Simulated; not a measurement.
## Ca2FeMoO6: which magnetic order is lowest

Wanted: the moments of Ca2FeMoO6 and the energy of each order that was tried.

Program: an electronic-structure code. Level of theory: PBEsol with U = 4.5 eV on Fe d and U = 2 eV on Mo d; plane-wave spin-polarised DFT, collinear, default PAW files, self-consistent single point. Results are calculated unless marked as measured.

**1. Set-up**

It takes space group P2_1/c (No. 14, monoclinic). Conventional cell: a = 5.415 Å, b = 5.522 Å, c = 9.416 Å, α = 90.00°, β = 125.07°, γ = 90.00°. Ca has 8 O at 2.35 to 2.69 Å nearest. Nearest to Fe lie 6 O at 2.01 to 2.04 Å. Nearest to Mo lie 6 O at 1.94 to 1.95 Å. Nearest to O lie 1 Mo at 1.94 Å and 1 Fe at 2.04 Å and 3 Ca at 2.37 to 2.66 Å. Nearest to O lie 1 Mo at 1.95 Å and 1 Fe at 2.03 Å and 3 Ca at 2.37 to 2.69 Å. Nearest to O lie 1 Mo at 1.95 Å and 1 Fe at 2.01 Å and 2 Ca at 2.35 to 2.44 Å. Farther neighbours and most contacts between anions are not listed.

**2. Start 1: ferro ++++**

The first start has every moment pointing the same way.

File input.yaml:

```yaml
crystal:
  lattice:
    - [5.415, 0.0, 0.0]
    - [0.0, 5.5224, 0.0]
    - [-5.4108303283, 0.0, 7.706598872]
  atoms:
    - { symbol: Ca, position: [0.2422, 0.5454, 0.751] }
    - { symbol: Ca, position: [0.7578, 0.0454, 0.749] }
    - { symbol: Ca, position: [0.7578, 0.4546, 0.249] }
    - { symbol: Ca, position: [0.2422, 0.9546, 0.251] }
    - { symbol: Fe, position: [0.0, 0.5, 0.0], spin: 4.0 }
    - { symbol: Fe, position: [0.0, 0.0, 0.5], spin: 4.0 }
    - { symbol: Mo, position: [0.5, 0.5, 0.5], spin: 2.0 }
    - { symbol: Mo, position: [0.5, 0.0, 0.0], spin: 2.0 }
    - { symbol: O, position: [0.738, 0.788, 0.541] }
    - { symbol: O, position: [0.262, 0.288, 0.959] }
    - { symbol: O, position: [0.262, 0.212, 0.459] }
    - { symbol: O, position: [0.738, 0.712, 0.041] }
    - { symbol: O, position: [0.168, 0.701, 0.458] }
    - { symbol: O, position: [0.832, 0.201, 0.042] }
    - { symbol: O, position: [0.832, 0.299, 0.542] }
    - { symbol: O, position: [0.168, 0.799, 0.958] }
    - { symbol: O, position: [0.3335, 0.9777, 0.7535] }
    - { symbol: O, position: [0.6665, 0.4777, 0.7465] }
    - { symbol: O, position: [0.6665, 0.0223, 0.2465] }
    - { symbol: O, position: [0.3335, 0.5223, 0.2535] }
magnetization:
  spin_polarized: true
kpoints:
  mp_grid: { grid: [6, 6, 4] }
hamiltonian:
  xc: pbesol
  hubbard:
    sites:
      - { species: Fe, l: d, u_eff: 4.5 }
      - { species: Mo, l: d, u_eff: 2.0 }
scf:
  occupations: { method: fermi_dirac, width: 0.1 }
checkpoint:
  write: ground.run
  compress: false
  write_wavefunctions: false
  write_every: 100000
```

Run with:

```bash
> dft run input.yaml --threads 32 --pin off --max-ram 92160MiB --backend cuda --events-out ev --progress --plain --runs-dir out --max-vram 78GiB
```

Numbers of over 12 decimals in the logs are rounded to 6 here.

Log:

```text
Ca: projections on atomic orbitals take those of the free atom [Ne] 3s2 3p6 4s2, of charge +0.00 (hamiltonian.pseudopotentials.projection_atoms); the dataset's partial waves leave at most 2.9e-7 of an orbital's norm unspanned inside its sphere
Fe: projections on atomic orbitals take those of the free atom [Ne] 3s2 3p6 3d6 4s2, of charge +0.00 (hamiltonian.pseudopotentials.projection_atoms); the dataset's partial waves leave at most 1.1e-6 of an orbital's norm unspanned inside its sphere
Mo: projections on atomic orbitals take those of the free atom [Ar 3d10] 4s2 4p6 4d5 5s1, of charge +0.00 (hamiltonian.pseudopotentials.projection_atoms); the dataset's partial waves leave at most 6.0e-6 of an orbital's norm unspanned inside its sphere
O: projections on atomic orbitals take those of the free atom [He] 2s2 2p4, of charge +0.00 (hamiltonian.pseudopotentials.projection_atoms); the dataset's partial waves leave at most 1.9e-8 of an orbital's norm unspanned inside its sphere
Engine: dft, aarch64-unknown-linux-gnu
Pseudopotentials: kind: paw
Pseudopotential: Ca, paw, valence charge 10, recommended cutoff 420 eV (normal), Ca.paw
Pseudopotential: Fe, paw, valence charge 16, recommended cutoff 420 eV (normal), Fe.paw
Pseudopotential: Mo, paw, valence charge 14, recommended cutoff 420 eV (normal), Mo.paw
Pseudopotential: O, paw, valence charge 6, recommended cutoff 420 eV (normal), O.paw
Functional definition: PBEsol
  exchange = pbesol_x
  correlation = pbesol_c
concurrent solve slots: 28 of 32 are kept, ahead of what memory takes: no pass of the eigensolver takes more rounds on 28
[...]
Crystal: 20 atoms, lattice volume = 230.457 Å³
Basis set: ecut = 420 eV, 4473 PW (Γ)
Bands: 112, of which v1, the nominal top of the filled ones, is band 86 counted from 1 (85 counted from 0)
Symmetry: 4 space group operations
Space group: P21/c (ITA 14), of the structure as read, at distance tolerance 6.1e-5 Å
Magnetic group: BNS 14.75 (UNI 82), of the structure as read, at distance tolerance 6.1e-5 Å
k-points: 56 of 144
Non-local potential: Ca, projectors of the file, l = 0: 3, l = 1: 2, l = 2: 2
Non-local potential: Fe, projectors of the file, l = 0: 3, l = 1: 2, l = 2: 3, l = 3: 1
Non-local potential: Mo, projectors of the file, l = 0: 3, l = 1: 2, l = 2: 2, l = 3: 1
Non-local potential: O, projectors of the file, l = 0: 2, l = 1: 2, l = 2: 1
PAW form: soft (Blöchl's): semilocal exchange-correlation on the pseudo side does not see the compensation charge
PAW frozen core: Ca, regenerated for the run's functional, and the local potential with it (the file was generated under x = pbe(κ = 0.804, μ = 0.219515), c = pbe(β = 0.066725))
PAW frozen core: Fe, regenerated for the run's functional, and the local potential with it (the file was generated under x = pbe(κ = 0.804, μ = 0.219515), c = pbe(β = 0.066725))
PAW frozen core: Mo, regenerated for the run's functional, and the local potential with it (the file was generated under x = pbe(κ = 0.804, μ = 0.219515), c = pbe(β = 0.066725))
PAW frozen core: O, regenerated for the run's functional, and the local potential with it (the file was generated under x = pbe(κ = 0.804, μ = 0.219515), c = pbe(β = 0.066725))
PAW one-centre angular grid: Ca, 110 points (default); XC on 64 Gauss nodes
PAW one-centre angular grid: Fe, 590 points (default); XC on 64 Gauss nodes
PAW one-centre angular grid: Mo, 590 points (default); XC on 64 Gauss nodes
[...]
Initial density: superposition of atomic densities (chi_scale 0.1, normalization cell, long waves kept (reshape's long-wave potential 0.01 eV rms))
Starting moments: Σ|m| = 12 μB on 4 of 20 sites
Initial wavefunctions: pseudopotential atomic-orbital guess
[...]
Functional: x = pbesol(κ = 0.804, μ = 0.123457), c = pbesol(β = 0.046)
SCF iter   1: F=—  HF=-32621.543171 eV  |F-HF|=—  |Δ(HF+E_count)|=         —  Δρ=9.15e-2 (↑9.15e-2 ↓7.96e-2)  dr2=9.22e1  dr2_m=3.64e0  M=7.998 μB ∫|m|=8.000 μB  β_m=0.30  ethr=3.10e-3  ⟨swp⟩=8.8  Hψ=55929  notcnv=0
[...]
SCF 1 converged in 69 iterations: F = -32605.949929 eV  dr2 = 1.81e-9
[...]
SCF converged after 69 iterations
[...]
E_vpaw       = -1573.912895  (= ΣTr[D̂ρ^β])
  E_aug_tail   = 0.030425  (compensation charges beyond the density's cutoff)
  E_ewald      = -14030.197172
  E_core_change = 1.675634  (= ΣΔE_core)
  E_smearing   = -0.018490  (= −TS)
  E_closure    = -0.000000  (closes the sum)
  Σ components = -32605.949929   (vs F -32605.949929, Δ=0.00e0)
--- Band table (eV; the first three rows and the last of 112) ---
  k-point 0 ↑: bands = ["-77.7311", "-77.7310", "-52.1863", "-52.1860", "-44.7865", "-44.7865", "-43.6229", "-43.6229", "-43.3028", "-43.3028", "-28.4439", "-28.4383", "-28.4264", "-28.4199", "-26.3390", "-26.3386", "-26.3087", "-26.3086", "-26.2791", "-26.2761", "-10.0625", "-9.8960", "-9.8726", "-9.8400", "-9.8177", "-9.7308", "-9.6120", "-9.6042", "-9.5800", "-9.5758", "-9.5707", "-9.5280", "-8.0665", "-7.3276", " [...]
  k-point 1 ↑: bands = ["-77.7311", "-77.7310", "-52.1862", "-52.1860", "-44.7865", "-44.7865", "-43.6229", "-43.6229", "-43.3028", "-43.3028", "-28.4431", "-28.4391", "-28.4255", "-28.4209", "-26.3389", "-26.3387", "-26.3087", "-26.3086", "-26.2787", "-26.2766", "-10.0099", "-9.8840", "-9.8712", "-9.8439", "-9.8309", "-9.7013", "-9.6830", "-9.6088", "-9.5870", "-9.5788", "-9.5713", "-9.5517", "-7.9349", "-7.2888", " [...]
  k-point 2 ↑: bands = ["-77.7311", "-77.7311", "-52.1861", "-52.1861", "-44.7865", "-44.7865", "-43.6229", "-43.6229", "-43.3028", "-43.3028", "-28.4411", "-28.4411", "-28.4232", "-28.4232", "-26.3388", "-26.3388", "-26.3087", "-26.3087", "-26.2777", "-26.2777", "-9.8833", "-9.8833", "-9.8645", "-9.8645", "-9.8310", "-9.8310", "-9.6276", "-9.6276", "-9.5970", "-9.5970", "-9.5723", "-9.5723", "-7.6248", "-7.6248", "- [...]
  k-point 55 ↓: bands = ["-73.4664", "-73.4664", "-52.1956", "-52.1956", "-40.0694", "-40.0694", "-39.6425", "-39.6425", "-39.5126", "-39.5126", "-28.4371", "-28.4371", "-28.4262", "-28.4262", "-26.3351", "-26.3351", "-26.3206", "-26.3206", "-26.2978", "-26.2978", "-10.0804", "-10.0804", "-9.8716", "-9.8716", "-9.8213", "-9.8213", "-9.5819", "-9.5819", "-9.5625", "-9.5625", "-9.5380", "-9.5380", "-7.2248", "-7.2248", [...]
Occupation matrices written to <dir>
```

The job ended after 1.8 min (1 × NVIDIA GB200 with 32 threads of Arm Neoverse V2, shared host; peak memory 4.4 GiB).

Site moment by atom:

```
atom  site moment (μB)
 Ca1              0.00
 Ca2              0.00
 Ca3              0.00
 Ca4              0.00
 Fe5              3.41
 Fe6              3.41
 Mo7             -0.01
 Mo8             -0.01
  O9              0.05
 O10              0.05
 O11              0.05
 O12              0.05
 O13              0.03
 O14              0.03
 O15              0.03
 O16              0.03
 O17              0.04
 O18              0.04
 O19              0.04
 O20              0.04
```

The run ends ferromagnetic, with moments up to 3.41 μB; some typed moments fell under 0.15 μB.

**3. Start 2: antiferro +−+−**

Opposed moments come next; the k mesh has the same density, so that energies compare.

To compare like with like, the orbital state of the lowest run so far is carried over.

File input.yaml:

```yaml
crystal:
  lattice:
    - [5.415, 0.0, 0.0]
    - [0.0, 5.5224, 0.0]
    - [-5.4108303283, 0.0, 7.706598872]
  atoms:
    - { symbol: Ca, position: [0.2422, 0.5454, 0.751] }
    - { symbol: Ca, position: [0.7578, 0.0454, 0.749] }
    - { symbol: Ca, position: [0.7578, 0.4546, 0.249] }
    - { symbol: Ca, position: [0.2422, 0.9546, 0.251] }
    - { symbol: Fe, position: [0.0, 0.5, 0.0], spin: 4.0 }
    - { symbol: Fe, position: [0.0, 0.0, 0.5], spin: -4.0 }
    - { symbol: Mo, position: [0.5, 0.5, 0.5], spin: 2.0 }
    - { symbol: Mo, position: [0.5, 0.0, 0.0], spin: -2.0 }
    - { symbol: O, position: [0.738, 0.788, 0.541] }
    - { symbol: O, position: [0.262, 0.288, 0.959] }
    - { symbol: O, position: [0.262, 0.212, 0.459] }
    - { symbol: O, position: [0.738, 0.712, 0.041] }
    - { symbol: O, position: [0.168, 0.701, 0.458] }
    - { symbol: O, position: [0.832, 0.201, 0.042] }
    - { symbol: O, position: [0.832, 0.299, 0.542] }
    - { symbol: O, position: [0.168, 0.799, 0.958] }
    - { symbol: O, position: [0.3335, 0.9777, 0.7535] }
    - { symbol: O, position: [0.6665, 0.4777, 0.7465] }
    - { symbol: O, position: [0.6665, 0.0223, 0.2465] }
    - { symbol: O, position: [0.3335, 0.5223, 0.2535] }
magnetization:
  spin_polarized: true
kpoints:
  mp_grid: { grid: [6, 6, 4] }
hamiltonian:
  xc: pbesol
  hubbard:
    occupation_matrices:
      a4_more:
        matrix:
          - [0.976, 0.0032, 0.0019, 0.0006, -0.0012]
          - [0.0032, 0.9933, 0.0015, 0.0013, 0.001]
          - [0.0019, 0.0015, 0.992, -0.0025, -0.0014]
          - [0.0006, 0.0013, -0.0025, 0.9926, 0.0029]
          - [-0.0012, 0.001, -0.0014, 0.0029, 0.9783]
      a4_less:
        matrix:
          - [0.1607, 0.0391, -0.0889, -0.0816, -0.0134]
          - [0.0391, 0.2349, -0.227, -0.2269, -0.0158]
          - [-0.0889, -0.227, 0.3661, 0.2967, 0.0442]
          - [-0.0816, -0.2269, 0.2967, 0.3533, 0.0005]
          - [-0.0134, -0.0158, 0.0442, 0.0005, 0.1301]
      a5_more:
        matrix:
          - [0.976, 0.0032, -0.0019, 0.0006, 0.0012]
          - [0.0032, 0.9933, -0.0015, 0.0013, -0.001]
          - [-0.0019, -0.0015, 0.992, 0.0025, -0.0014]
          - [0.0006, 0.0013, 0.0025, 0.9926, -0.0029]
          - [0.0012, -0.001, -0.0014, -0.0029, 0.9783]
      a5_less:
        matrix:
          - [0.1607, 0.0391, 0.0889, -0.0816, 0.0134]
          - [0.0391, 0.2349, 0.227, -0.2269, 0.0158]
          - [0.0889, 0.227, 0.3661, -0.2967, 0.0442]
          - [-0.0816, -0.2269, -0.2967, 0.3533, -0.0005]
          - [0.0134, 0.0158, 0.0442, -0.0005, 0.1301]
      a6_more:
        matrix:
          - [0.4143, -0.0141, 0.002, 0.0072, 0.0022]
          - [-0.0141, 0.4154, -0.0066, -0.0107, -0.008]
          - [0.002, -0.0066, 0.4256, -0.0395, -0.0036]
          - [0.0072, -0.0107, -0.0395, 0.406, -0.0001]
          - [0.0022, -0.008, -0.0036, -0.0001, 0.4095]
      a6_less:
        matrix:
          - [0.4115, 0.017, 0.0045, 0.0038, 0.0009]
          - [0.017, 0.4128, 0.0075, 0.0004, 0.0055]
          - [0.0045, 0.0075, 0.4006, 0.0111, -0.0104]
          - [0.0038, 0.0004, 0.0111, 0.4107, -0.0137]
          - [0.0009, 0.0055, -0.0104, -0.0137, 0.4101]
      a7_more:
        matrix:
          - [0.4143, -0.0141, -0.002, 0.0072, -0.0022]
          - [-0.0141, 0.4154, 0.0066, -0.0107, 0.008]
          - [-0.002, 0.0066, 0.4256, 0.0395, -0.0036]
          - [0.0072, -0.0107, 0.0395, 0.406, 0.0001]
          - [-0.0022, 0.008, -0.0036, 0.0001, 0.4095]
      a7_less:
        matrix:
          - [0.4115, 0.017, -0.0045, 0.0038, -0.0009]
          - [0.017, 0.4128, -0.0075, 0.0004, -0.0055]
          - [-0.0045, -0.0075, 0.4006, -0.0111, -0.0104]
          - [0.0038, 0.0004, -0.0111, 0.4107, 0.0137]
          - [-0.0009, -0.0055, -0.0104, 0.0137, 0.4101]
    sites:
      - { site: 4, l: d, u_eff: 4.5, starting_ns: [{ spin: up, occupation_matrix: a4_more }, { spin: down, occupation_matrix: a4_less }] }
      - { site: 5, l: d, u_eff: 4.5, starting_ns: [{ spin: up, occupation_matrix: a5_less }, { spin: down, occupation_matrix: a5_more }] }
      - { site: 6, l: d, u_eff: 2.0, starting_ns: [{ spin: up, occupation_matrix: a6_more }, { spin: down, occupation_matrix: a6_less }] }
      - { site: 7, l: d, u_eff: 2.0, starting_ns: [{ spin: up, occupation_matrix: a7_less }, { spin: down, occupation_matrix: a7_more }] }
scf:
  occupations: { method: fermi_dirac, width: 0.1 }
  lower_state_search: "off"
checkpoint:
  write: ground.run
  compress: false
  write_wavefunctions: false
  write_every: 100000
```

Log:

```text
[...]
Crystal: 20 atoms, lattice volume = 230.457 Å³
Basis set: ecut = 420 eV, 4473 PW (Γ)
Bands: 112, of which v1, the nominal top of the filled ones, is band 86 counted from 1 (85 counted from 0)
Symmetry: 2 space group operations
[...]
k-points: 76 of 144
[...]
Starting moments: Σ|m| = 12 μB on 4 of 20 sites
Starting magnetic order: altermagnet, d-wave, bulk spin-momentum locking; spin-degenerate plane through Γ normal to [0 1 0] of the run's lattice
[...]
SCF iter   1: F=—  HF=-32624.869782 eV  |F-HF|=—  |Δ(HF+E_count)|=         —  Δρ=8.77e-2 (↑8.77e-2 ↓8.77e-2)  dr2=8.92e1  dr2_m=4.50e0  M=0.000 μB ∫|m|=8.001 μB  β_m=0.30  ethr=3.10e-3  ⟨swp⟩=7.0  Hψ=72618  notcnv=0  defer=1005
[...]
spin=Collinear: Resta preconditioning applied to the charge; magnetization (m = ρ↑ − ρ↓) channel mixes plain (no charge-response kernel on spin).
SCF iter   2: F=—  HF=-32609.402220 eV  |F-HF|=—  |Δ(HF+E_count)|=    1.55e1  Δρ=4.69e-2 (↑4.69e-2 ↓4.69e-2)  dr2=2.03e1  dr2_m=1.98e0  M=0.000 μB ∫|m|=8.272 μB  β_m=0.30  ethr=3.10e-3  ⟨swp⟩=3.0  Hψ=34816  notcnv=0  defer=2736
[...]
SCF iter  10: F=—  HF=-32605.925123 eV  |F-HF|=—  |Δ(HF+E_count)|=   7.19e-3  Δρ=2.83e-3 (↑2.83e-3 ↓2.82e-3)  dr2=1.36e-3  dr2_m=1.67e-2  M=0.000 μB ∫|m|=8.192 μB  β_m=0.30  ethr=6.47e-6  ⟨swp⟩=2.1  Hψ=21911  notcnv=0  defer=2078
[...]
spin-set hold released at iteration 10 (site moments contracting): the magnetisation degrees of freedom join the quasi-Newton model from the next iteration; the mixer history was flushed
SCF iter  11: F=—  HF=-32605.930188 eV  |F-HF|=—  |Δ(HF+E_count)|=   5.06e-3  Δρ=2.20e-3 (↑2.20e-3 ↓2.20e-3)  dr2=1.99e-4  dr2_m=1.01e-2  M=-0.000 μB ∫|m|=8.178 μB  β_m=0.65  ethr=7.88e-7  ⟨swp⟩=2.0  Hψ=27103  notcnv=0  defer=2078
[...]
SCF iter  15: F=—  HF=-32605.940425 eV  |F-HF|=—  |Δ(HF+E_count)|=   1.59e-5  Δρ=1.09e-4 (↑1.09e-4 ↓1.09e-4)  dr2=2.90e-5  dr2_m=1.15e-5  M=0.000 μB ∫|m|=8.121 μB  β_m=0.86  ethr=1.16e-7  ⟨swp⟩=2.0  Hψ=27250  notcnv=0  defer=2074
[...]
SCF iter  36: F=—  HF=-32605.943370 eV  |F-HF|=—  |Δ(HF+E_count)|=   2.52e-6  Δρ=1.18e-5 (↑1.18e-5 ↓8.62e-6)  dr2=7.93e-7  dr2_m=4.42e-8  M=-0.000 μB ∫|m|=8.097 μB  β_m=0.77  ethr=9.78e-10  ⟨swp⟩=3.0  Hψ=32781  notcnv=0  defer=2067
[...]
SCF iter  38: F=-32605.943371 eV  HF=-32605.943371 eV  |F-HF|=4.72e-9  |Δ(HF+E_count)|=   1.11e-7  Δρ=2.52e-6 (↑2.37e-6 ↓2.52e-6)  dr2=2.43e-8  dr2_m=4.75e-9  M=-0.000 μB ∫|m|=8.098 μB  ethr=5.81e-11  ⟨swp⟩=1.4  Hψ=46900  notcnv=0
SCF 1 converged in 38 iterations: F = -32605.943371 eV  dr2 = 2.43e-8
[...]
SCF converged after 38 iterations
Magnetization: -0.0000 μB (86.0000 up, 86.0000 down)
Absolute magnetization: 8.1136 μB (∫|ρ↑−ρ↓|, with the PAW one-centre terms)
[...]
Per-site moments (μB) at R_I (Å): [(-0.000263467, 0.970239), (0.000263495, 0.970239), (-0.000263467, 0.970239), (0.000263495, 0.970239), (3.379783, 0.827100), (-3.379788, 0.827100), (-0.0071084, 0.800686), (0.00710912, 0.800686), (-0.029481, 0.800686), (0.029481, 0.800686), (-0.029481, 0.800686), (0.029481, 0.800686), (-0.031224, 0.804472), (0.031225, 0.804472), (-0.031224, 0.804472), (0.0 [...]
Free energy (F): -32605.943371 eV
[...]
Internal energy: -32605.926308 eV  (E = F + TS)
E sigma→0 (E₀):  -32605.934840 eV
Entropy (-TS):   -0.017062 eV (-0.853 meV/atom)
Fermi energy:    11.320640 eV
[...]
--- Specified on-site occupations, and those of the state reported ---
  electrons in the specified blocks: 20.5876 specified, 20.6065 found
  site 5 (l=d) ↑: largest change of an orbital's occupation 0.1503; electrons 1.2451 specified, 1.2632 found; spectral distance 0.0255
  site 4 (l=d) ↓: largest change of an orbital's occupation 0.1503; electrons 1.2451 specified, 1.2632 found; spectral distance 0.0255
[...]
Occupation matrices written to <dir>
```

Run time: 11 s. Hardware: 1 × NVIDIA GB200 with 32 threads; peak memory 1.5 GiB.

Site moment by atom:

```
atom  site moment (μB)
 Ca1              0.00
 Ca2              0.00
 Ca3              0.00
 Ca4              0.00
 Fe5              3.38
 Fe6             -3.38
 Mo7             -0.01
 Mo8              0.01
  O9             -0.03
 O10              0.03
 O11             -0.03
 O12              0.03
 O13             -0.03
 O14              0.03
 O15             -0.03
 O16              0.03
 O17             -0.03
 O18              0.03
 O19             -0.03
 O20              0.03
```

The run ends antiferromagnetic, with moments up to 3.38 μB; some typed moments fell under 0.15 μB, 0.328 meV an atom above the first run in free energy.

[end of part 1 of 3]

[Logs and program files are shortened in this print: banners, set-up blocks, solver, clock and traceback lines can be left out without a mark of their own.]

[Logs are printed without paths, hosts, clocks, repeated set-up lines and the standing remarks that a program may print on its own settings, such as how far it seeks lower states.]

[Hosts, paths, dates, database ids (printed as entryN), source tags and the programs' standing remarks are cut or masked in the printed files.]

[Where a cell is said to come from a database of computed structures, the database is the Materials Project.]
